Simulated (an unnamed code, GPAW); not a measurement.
**Accuracy in the optics of HgIBr (model structure)**

How far do the settings move the optical read-outs of HgIBr (model structure)? The structure is a model built here, which may or may not match a known phase. The cell is first relaxed with the unnamed code.

Calculated with GPAW 26.7.0; DFT, PBE, plane-wave PAW (GPAW data sets), scalar-relativistic, RPA, optical limit.

Most raw output is cut from this account.

## (1) Starting point

The cell holds 3 atoms: 1 Hg, 1 I and 1 Br. Its edges and angles: a = 4.063 Å, b = 4.063 Å, c = 30.143 Å, α = 90.0°, β = 90.0°, γ = 60.0°. All Cd replaced by Hg in a single layer of CdIBr. Vacuum lies along c. The height across the vacuum is the one that the program set for its solve, not the one typed.

## (2) Relaxation

The structure was built or cut out here, so it is relaxed before any spectrum is computed.

This step: DFT, PBE, plane-wave PAW, default files, scalar-relativistic, relaxation (unnamed code).

Contents of input.yaml:

```yaml
crystal:
  lattice:
    - [4.0632529892, 2.9e-09, 0.0]
    - [2.0316264921, 3.5188803121, 0.0]
    - [0.0, 0.0, 19.25888555]
  atoms:
    - { symbol: Hg, position: [0.6666666667, 0.6666666667, 0.49405266] }
    - { symbol: I, position: [0.3333333333, 0.3333333333, 0.58233993] }
    - { symbol: Br, position: [0.0, 0.0, 0.41766007] }
  periodic: [true, true, false]
kpoints:
  mp_grid: { grid: [6, 6, 1] }
scf:
  occupations: { method: fermi_dirac, width: 0.05 }
hamiltonian:
  xc: pbe
output:
  forces: true
  stress: true
relax:
  f_tol: 0.02
  max_steps: 50
  cell: {}
```

Launch:

```bash
$ dft run input.yaml --threads 1 --pin off --max-ram 4096MiB --backend cpu --events-out ev --progress --plain --runs-dir out
```

Run time: 49 s. Hardware: 1 thread of Arm Neoverse V1, shared host; peak memory 0.55 GiB.

With the open boundary the program solves in a cell lengthened to 30.1 Å along the normal; volumes below are of that cell.

Relaxation path:

```csv
step,energy less that of the first step (eV),largest force component (eV/Å),volume (Å³)
1,0.0000,0.9790,430.99
2,-0.1794,0.2393,442.49
3,-0.1960,0.0424,444.75
4,-0.2220,0.0334,459.58
5,-0.2313,0.0144,474.58
6,-0.2314,0.0041,476.17
7*,-0.2325,0.0039,476.17
```

Relaxation steps marked * repeat the geometry before them on a plane-wave basis chosen anew for their cell, so energy and pressure can jump there.

The run keeps the 6 symmetry operations that it works with, so distortions that break them were not tested.

| cell as run | before | after | change |
| --- | --- | --- | --- |
| a (Å) | 4.063 | 4.271 | +5.1 % |
| b (Å) | 4.063 | 4.271 | +5.1 % |

The atoms that moved most (Å, along periodic axes as changes of fractional coordinates times the final cell, across vacuum about the mean position):

| atom | dx | dy | dz | length |
| --- | --- | --- | --- | --- |
| Br3 | 0.000 | 0.000 | -0.068 | 0.068 |
| I2 | 0.000 | 0.000 | 0.066 | 0.066 |

The relaxed structure:

```xyz
3
Lattice="4.2709 0.0000 0.0000 2.1355 3.6987 0.0000 0.0000 0.0000 30.1431" Properties=species:S:1:pos:R:3
Hg    4.2709    2.4658    9.5173
I     2.1355    1.2329   11.2808
Br    0.0000    0.0000    7.9757
```

The relaxation ends with a largest force component of 0.0039 eV/Å.

## (3) Ground state

First the ground state: is it a metal or has it a gap?

This step: DFT, PBE, plane-wave PAW (GPAW data sets), scalar-relativistic, ground state (GPAW 26.7.0).

The cell differs from the one that the last finished run ended in (c 30.143 → 19.259 Å).

Contents of gs.py:

```python
from ase import Atoms
from ase.dft.bandgap import bandgap
from gpaw import GPAW, PW, FermiDirac

atoms = Atoms(['Hg', 'I', 'Br'],
              cell=[[4.270924153411, 0.000000003001, 0.000000000000],
                    [2.135462074106, 3.698728815991, 0.000000000000],
                    [0.000000000000, 0.000000000000, 19.258885550000]],
              scaled_positions=[[0.666666666667, 0.666666666667, 0.494236715600],
                                [0.333333333333, 0.333333333333, 0.585808098600],
                                [1.000000000000, 0.000000000000, 0.414191901400]],
              pbc=[True, True, False])
atoms.calc = GPAW(mode=PW(500), xc='PBE', kpts={'size': (6, 6, 1), 'gamma': True},
                  occupations=FermiDirac(0.05), maxiter=150, txt='gs.txt')
print('energy (eV)', atoms.get_potential_energy())
print('Fermi level (eV)', atoms.calc.get_fermi_level())
print('valence electrons', atoms.calc.get_number_of_electrons())
print('gap (eV)', bandgap(atoms.calc, output=None)[0])
print('direct gap (eV)', bandgap(atoms.calc, direct=True, output=None)[0])
atoms.calc.write('gs.gpw')
```

Launch:

```bash
$ OMP_NUM_THREADS=1 python gs.py
```

Read-outs, printed or worked out from the files:

* energy: -5.088 eV
* Fermi energy: -2.632 eV
* gap on the k-mesh: 1.738 eV
* direct gap on the mesh: 1.738 eV
* electrons: 32

There is a gap, 1.74 eV on this mesh (points off the mesh can give less), so no carriers' term is needed.

## (4) Bands for the response

The response needs many more empty bands than the density does.

This step: DFT, PBE, plane-wave PAW (GPAW data sets), scalar-relativistic, bands at fixed density (GPAW 26.7.0).

Contents of nscf.py:

```python
from ase.dft.bandgap import bandgap
from gpaw import GPAW, FermiDirac

calc = GPAW('gs.gpw').fixed_density(kpts={'size': (18, 18, 1), 'gamma': True}, nbands=67, convergence={'bands': 61},
                                    occupations=FermiDirac(0.001), txt='nscf.txt')
print('gap (eV)', bandgap(calc, output=None)[0])
print('direct gap (eV)', bandgap(calc, direct=True, output=None)[0])
print('top band over the Fermi level (eV)', min(calc.get_eigenvalues(kpt=k)[60] for k in range(len(calc.get_ibz_k_points()))) - calc.get_fermi_level())
calc.write('full.gpw', mode='all')
```

Launch:

```bash
$ OMP_NUM_THREADS=1 python nscf.py
```

## (5) Dielectric function, RPA

Local fields let the induced charge screen the field inside the cell, which as a rule lowers ε, most along directions where the density is uneven.

This step: DFT, PBE, plane-wave PAW (GPAW data sets), scalar-relativistic, RPA, optical limit (GPAW 26.7.0).

Contents of df.py:

```python
from gpaw.response.df import DielectricFunction

df = DielectricFunction('full.gpw', frequencies={'type': 'nonlinear', 'domega0': 0.03, 'omega2': 8},
                        ecut=50,
                        eta=0.2,
                        nbands=61,
                        truncation='2D',
                        txt='df.txt')
for direction in ['x', 'z']:
    df.get_polarizability(xc='RPA', direction=direction, filename=f'df_{direction}.csv')
```

Launch:

```bash
$ OMP_NUM_THREADS=1 python df.py
```

Numbers from this step:

- static polarisability along x: 2.436 Å
- strongest absorbance peak: 5.537 eV
- peak absorbance: 9.508 %

The absorbance of the free sheet, E ∥ x has structure finer than the step of the table below, so its rows give means over 0.5 eV, whole bins alone (the curve runs from 0 to 15.0 eV). Peaks (eV: height): 3.64: 8.46, 5.51: 9.49, 7.67: 8.47, 9.42: 7.32.

Values under the direct gap are tails of Lorentzian lines. The absorbance of the free sheet, E ∥ x by photon energy; means over each step:

photon energy (eV), absorbance of the free sheet, E ∥ x (%) and a bar:
```
      0.5       0.01 
      1.0       0.05 
      1.5       0.21 #
      2.0       0.85 ###
      2.5       1.97 #######
      3.0       3.39 ############
      3.5       6.96 ########################
      4.0       7.19 #########################
      4.5       6.86 ########################
      5.0       6.01 #####################
      5.5       8.66 ##############################
      6.0       7.25 #########################
      6.5       6.88 ########################
      7.0       7.85 ###########################
      7.5       8.35 #############################
      8.0       7.69 ###########################
      8.5       5.77 ####################
      9.0       5.99 #####################
      9.5       7.07 ########################
     10.0       6.17 #####################
     10.5       5.65 ####################
     11.0       6.01 #####################
     11.5       5.38 ###################
     12.0       4.77 #################
     12.5       4.86 #################
     13.0       5.05 #################
     13.5       4.98 #################
     14.0       4.87 #################
     14.5       4.40 ###############
```

## (6) Broadening, 0.3 eV

The broadening is typed; it stands in for lifetimes and for the finite mesh, and it sets peak heights.

df.py: that of step 5 with these lines changed.

```diff
@@ -4,3 +4,3 @@
                         ecut=50,
-                        eta=0.2,
+                        eta=0.3,
                         nbands=61,
@@ -8,3 +8,3 @@
                         txt='df.txt')
-for direction in ['x', 'z']:
+for direction in ['x']:
     df.get_polarizability(xc='RPA', direction=direction, filename=f'df_{direction}.csv')
```

Launch:

```bash
$ OMP_NUM_THREADS=1 python df.py
```

This step gave:

```
static polarisability along x : 2.429 Å
strongest absorbance peak     : 5.556 eV
peak absorbance               : 8.463 %
```

The runs together. Absorbance of the free sheet against photon energy; read off at these points:

```csv
photon energy (eV),base run (%),"broadening, 0.3 eV (%)"
0.000,0,0
0.250,0.00242,0.00358
0.500,0.0101,0.0149
0.750,0.0245,0.0362
1.000,0.0494,0.0724
1.250,0.0936,0.135
1.500,0.187,0.255
1.750,0.432,0.496
2.000,0.833,0.872
2.250,1.34,1.36
2.500,1.92,1.94
2.750,2.74,2.66
3.000,3.32,3.37
3.250,4.35,4.48
3.500,7.41,6.53
3.636,8.46,7.29
3.750,8.20,7.37
4.000,7.08,6.87
4.250,6.46,6.49
4.500,6.76,6.66
4.700,7.47,6.85
4.750,7.24,6.75
5.000,5.44,6.03
5.250,6.85,6.93
5.500,9.42,8.39
5.565,9.47,8.46
5.750,8.11,7.94
6.000,7.31,7.25
6.250,6.49,6.75
6.500,6.93,6.94
6.750,7.24,7.26
7.000,7.84,7.70
7.250,8.41,8.06
7.500,8.29,8.09
7.670,8.47,8.12
7.750,8.40,8.06
8.000,7.84,7.57
8.250,6.60,6.69
8.500,5.71,5.96
8.750,5.31,5.67
9.000,5.88,6.04
9.250,7.05,6.75
9.416,7.32,6.96
9.500,7.23,6.91
9.750,6.48,6.49
10.000,6.19,6.18
10.250,5.87,5.91
10.500,5.59,5.71
10.750,5.69,5.77
11.000,6.18,5.97
11.250,5.78,5.72
11.500,5.38,5.39
11.750,5.00,5.08
12.000,4.71,4.85
12.250,4.74,4.82
12.500,4.83,4.89
12.750,5.05,5.01
13.000,5.06,5.03
13.250,5.05,5.02
13.500,4.97,4.96
13.750,4.89,4.88
14.000,4.91,4.84
14.250,4.71,4.66
14.500,4.40,4.40
14.750,4.08,4.11
```

The static polarisability goes from 2.44 to 2.43 Å and the strongest peak goes from 5.54 to 5.56 eV.

## (7) Fewer bands

Transitions reach only as high as the empty bands summed, and the bands left out also lower the static response.

df.py: that of step 6 with these lines changed.

```diff
@@ -4,4 +4,4 @@
                         ecut=50,
-                        eta=0.3,
-                        nbands=61,
+                        eta=0.2,
+                        nbands=31,
                         truncation='2D',
```

Launch:

```bash
$ OMP_NUM_THREADS=1 python df.py
```

This step gave:

| Quantity | Value |
| --- | --- |
| static polarisability along x | 2.390 Å |
| strongest absorbance peak | 5.539 eV |
| peak absorbance | 9.551 % |

The runs together. Table of absorbance of the free sheet by photon energy; read off at these points:

```csv
photon energy (eV),base run (%),fewer bands (%)
0.00,0,0
0.50,0.0101,0.00998
1.00,0.0494,0.0488
1.50,0.187,0.185
2.00,0.833,0.819
2.50,1.92,1.89
3.00,3.32,3.29
3.50,7.41,7.26
3.64,8.46,8.33
4.00,7.08,7.02
4.50,6.76,6.72
4.70,7.47,7.59
5.00,5.44,5.53
5.50,9.42,9.46
6.00,7.31,7.36
6.50,6.93,6.92
7.00,7.84,-
7.50,8.29,-
7.67,8.47,-
8.00,7.84,-
8.50,5.71,-
9.00,5.88,-
9.42,7.32,-
9.50,7.23,-
10.00,6.19,-
10.50,5.59,-
11.00,6.18,-
11.50,5.38,-
12.00,4.71,-
12.50,4.83,-
13.00,5.06,-
13.50,4.97,-
14.00,4.91,-
14.50,4.40,-
```

The static polarisability goes from 2.44 to 2.39 Å and the strongest peak stays at 5.54 eV.

## (8) Tetrahedron sum

Tetrahedron integration interpolates energies linearly between mesh points.

df.py: that of step 7 with these lines changed.

```diff
@@ -5,4 +5,5 @@
                         eta=0.2,
-                        nbands=31,
+                        nbands=61,
                         truncation='2D',
+                        integrationmode='tetrahedron integration',
                         txt='df.txt')
```

Launch:

```bash
$ OMP_NUM_THREADS=1 python df.py
```

Read-outs, printed or worked out from the files:

- static polarisability along x: 2.362 Å
- strongest absorbance peak: 7.660 eV
- peak absorbance: 8.518 %

The tetrahedron sum gives smoother curves; where it departs from the point sum, at least one of the two isn't converged on this mesh.

The runs together. Table of absorbance of the free sheet by photon energy; read off at these points:

```csv
photon energy (eV),base run (%),tetrahedron sum (%)
0.000,0,0
0.250,0.00242,0.00228
0.500,0.0101,0.00950
0.750,0.0245,0.0230
1.000,0.0494,0.0461
1.250,0.0936,0.0865
1.500,0.187,0.169
1.750,0.432,0.386
2.000,0.833,0.743
2.250,1.34,1.22
2.500,1.92,1.89
2.750,2.74,2.75
3.000,3.32,3.43
3.250,4.35,4.15
3.500,7.41,6.34
3.636,8.46,7.40
3.750,8.20,7.64
4.000,7.08,7.23
4.250,6.46,6.73
4.500,6.76,6.63
4.700,7.47,7.31
4.750,7.24,7.16
5.000,5.44,5.43
5.250,6.85,6.13
5.500,9.42,7.77
5.750,8.11,7.76
6.000,7.31,7.48
6.250,6.49,7.08
6.500,6.93,7.37
6.750,7.24,7.66
7.000,7.84,8.09
7.250,8.41,8.29
7.500,8.29,8.24
7.670,8.47,8.52
7.750,8.40,8.40
8.000,7.84,7.63
8.250,6.60,6.54
8.500,5.71,5.79
8.750,5.31,5.28
9.000,5.88,5.45
9.250,7.05,6.52
9.416,7.32,6.82
9.500,7.23,6.80
9.750,6.48,6.26
10.000,6.19,6.19
10.250,5.87,6.17
10.500,5.59,5.98
10.750,5.69,6.00
11.000,6.18,6.56
11.250,5.78,6.10
11.500,5.38,5.68
11.750,5.00,5.24
12.000,4.71,4.89
12.250,4.74,4.81
12.500,4.83,4.85
12.750,5.05,5.04
13.000,5.06,5.13
13.250,5.05,5.04
13.500,4.97,4.82
13.750,4.89,4.83
14.000,4.91,4.79
14.250,4.71,4.66
14.500,4.40,4.39
14.750,4.08,4.13
```

The static polarisability goes from 2.44 to 2.36 Å and the strongest peak, at 5.54 eV before, now lies at 7.66 eV (another peak of like height takes the lead).

## (9) Coarser mesh, 12×12×1

The spectrum is a sum over the zone, so the mesh is the first thing to converge.

This step: DFT, PBE, plane-wave PAW (GPAW data sets), scalar-relativistic, bands at fixed density (GPAW 26.7.0).

nscf.py: that of step 4 with these lines changed.

```diff
@@ -3,3 +3,3 @@
 
-calc = GPAW('gs.gpw').fixed_density(kpts={'size': (18, 18, 1), 'gamma': True}, nbands=67, convergence={'bands': 61},
+calc = GPAW('gs.gpw').fixed_density(kpts={'size': (12, 12, 1), 'gamma': True}, nbands=67, convergence={'bands': 61},
                                     occupations=FermiDirac(0.001), txt='nscf.txt')
```

Launch:

```bash
$ OMP_NUM_THREADS=1 python nscf.py
```

## (10) Dielectric function on the coarser mesh, 12×12×1

This step: DFT, PBE, plane-wave PAW (GPAW data sets), scalar-relativistic, RPA, optical limit (GPAW 26.7.0).

df.py: that of step 8 with these lines changed.

```diff
@@ -7,3 +7,2 @@
                         truncation='2D',
-                        integrationmode='tetrahedron integration',
                         txt='df.txt')
```

Launch:

```bash
$ OMP_NUM_THREADS=1 python df.py
```

Read-outs, printed or worked out from the files:

- static polarisability along x: 2.437 Å

The sum runs over mesh points 0.14 Å⁻¹ apart with no interpolation, so peaks are partly noise of the mesh and static values carry its error.

The absorbance of the free sheet has structure finer than the step of the table below, so its rows give means over 0.5 eV, whole bins alone (the curve runs from 0 to 15.0 eV). Peaks (eV: height): base run 3.64: 8.46, 5.51: 9.49, 7.67: 8.47, 9.42: 7.32; dielectric function on the coarser mesh, 12×12×1 3.72: 8.58, 5.71: 9.47, 7.67: 8.56, 9.42: 7.31.

The runs together. Table of absorbance of the free sheet by photon energy; means over each step:

| photon energy (eV) | base run (%) | dielectric function on the coarser mesh, 12×12×1 (%) |
| --- | --- | --- |
| 0.5 | 0.0112 | 0.0112 |
| 1.0 | 0.0525 | 0.0528 |
| 1.5 | 0.213 | 0.216 |
| 2.0 | 0.850 | 0.847 |
| 2.5 | 1.97 | 1.97 |
| 3.0 | 3.39 | 3.39 |
| 3.5 | 6.96 | 6.95 |
| 4.0 | 7.19 | 7.20 |
| 4.5 | 6.86 | 6.83 |
| 5.0 | 6.01 | 6.07 |
| 5.5 | 8.66 | 8.62 |
| 6.0 | 7.25 | 7.13 |
| 6.5 | 6.88 | 7.01 |
| 7.0 | 7.85 | 7.85 |
| 7.5 | 8.35 | 8.33 |
| 8.0 | 7.69 | 7.69 |
| 8.5 | 5.77 | 5.76 |
| 9.0 | 5.99 | 6.00 |
| 9.5 | 7.07 | 7.07 |
| 10.0 | 6.17 | 6.16 |
| 10.5 | 5.65 | 5.65 |
| 11.0 | 6.01 | 6.02 |
| 11.5 | 5.38 | 5.37 |
| 12.0 | 4.77 | 4.76 |
| 12.5 | 4.86 | 4.88 |
| 13.0 | 5.05 | 5.07 |
| 13.5 | 4.98 | 4.94 |
| 14.0 | 4.87 | 4.90 |
| 14.5 | 4.40 | 4.39 |

The static polarisability stays at 2.44 Å.

## (11) The ladder

Results by setting:

| no. | run | static polarisability along x (Å) |
| --- | --- | --- |
| 1 | dielectric function, RPA | 2.436 |
| 2 | broadening, 0.3 eV | 2.429 |
| 3 | fewer bands | 2.390 |
| 4 | tetrahedron sum | 2.362 |
| 5 | dielectric function on the coarser mesh, 12×12×1 (k not converged) | 2.437 |

## (12) Results

| Property | Result |
| --- | --- |
| static polarisability along x | 2.44 Å |
| strongest absorbance peak | 5.54 eV |
| peak absorbance | 9.51 % |

In words: The static polarisability moves most in “tetrahedron sum” (-3 %) and “fewer bands” (-2 %). It changes by under 1 % in “broadening, 0.3 eV” and “dielectric function on the coarser mesh, 12×12×1”. In the base run the highest peak of the absorbance is 9.5 % of normally incident light, at 5.54 eV (E ∥ x, up to 15 eV). Across the runs of step 11 the static polarisability along x runs from 2.36 Å (tetrahedron sum) to 2.44 Å (dielectric function on the coarser mesh, 12×12×1 (k not converged)). Excitons and phonon-assisted transitions are missing; PBE gaps are as a rule too small, which pulls the onset down and the polarisability up, while the missing spin-orbit coupling works the other way with such heavy atoms. Spin-orbit coupling is left out although heavy atoms are present. The sum runs over mesh points, so small or evenly spaced maxima can still be ripples of the mesh. GPAW gives the polarisability directly, with the Coulomb interaction cut off across the sheet. In this version of GPAW the matrix elements of the optical limit are incomplete, which can lower ε − 1 by up to a tenth where first-row anions or d states rule, and shift it by more in d metals.

[Machine, clock and banner lines and Python warnings are left out of the logs.]

[Logs are printed without paths, hosts, clocks, repeated set-up lines and the standing remarks that a program may print on its own settings, such as how far it seeks lower states.]

[Hosts, paths, dates, database ids (printed as entryN), source tags and the programs' standing remarks are cut or masked in the printed files.]
